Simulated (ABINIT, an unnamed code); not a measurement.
An input for ABINIT 10.8.3 (CsSnBr3 (Pm-3m)):

```
acell 3*1.0 Angstrom
rprim 
  5.784800000000 0.000000000000 0.000000000000
  0.000000000000 5.784800000000 0.000000000000
  0.000000000000 0.000000000000 5.784800000000
ntypat 3
znucl 55 50 35
natom 5
typat 1 2 3 3 3
xred 
  0.000000000000 0.000000000000 0.000000000000
  0.500000000000 0.500000000000 0.500000000000
  0.500000000000 0.000000000000 0.500000000000
  0.500000000000 0.500000000000 0.000000000000
  0.000000000000 0.500000000000 0.500000000000
pp_dirpath "pseudos"
pseudos "Cs.upf, Sn.upf, Br.upf"
ecut 38
ngkpt 2 2 2
nshiftk 1
shiftk 0 0 0
kptopt 1
chksymbreak 0
istwfk *1
occopt 1
irdwfk 1
optdriver 99
bs_calctype 1
mbpt_sciss 1.231 eV
bs_loband 38
nband 44
bs_exchange_term 1
bs_coulomb_term 11
bs_coupling 1
bs_algorithm 1
bs_freq_mesh 0 6 0.05 eV
zcut 0.15 eV
ecuteps 4
ecutwfn 19
inclvkb 2
irdscr 1
indata_prefix "in"
outdata_prefix "out"
tmpdata_prefix "tmp"
```

```sh
OMP_NUM_THREADS=1 mpirun -n 8 abinit run.abi > log
```

How long will it take on 8 MPI ranks of Arm Neoverse N1, shared host, and how much memory?

It took 16 s; on shared hardware allow 8.1 s to 32 s. Peak host memory was 1.4 GiB.

The matrix is small, so building the kernel's matrix elements and any screening outweighs its diagonalisation.

[Paths, hosts, dates, memory and timing lines, banners, echoed tables and standing remarks are left out of the program output.]

[Logs are printed without paths, hosts, clocks, repeated set-up lines and the standing remarks that a program may print on its own settings, such as how far it seeks lower states.]

[Runs of the session that timed out or met a known fault of the program may be left out.]

[Hosts, paths, dates, database ids (printed as entryN), source tags and the programs' standing remarks are cut or masked in the printed files.]

[G0W0 gaps are taken among the corrected bands and points alone; a level outside them can change the order at an edge.]

[Where the unnamed code stands beside ABINIT at settings called matched, ABINIT's density can come from a denser mesh and the files from another edition; pairs whose starting gaps differed by over 0.03 eV were left out, so agreement reads better than it is.]
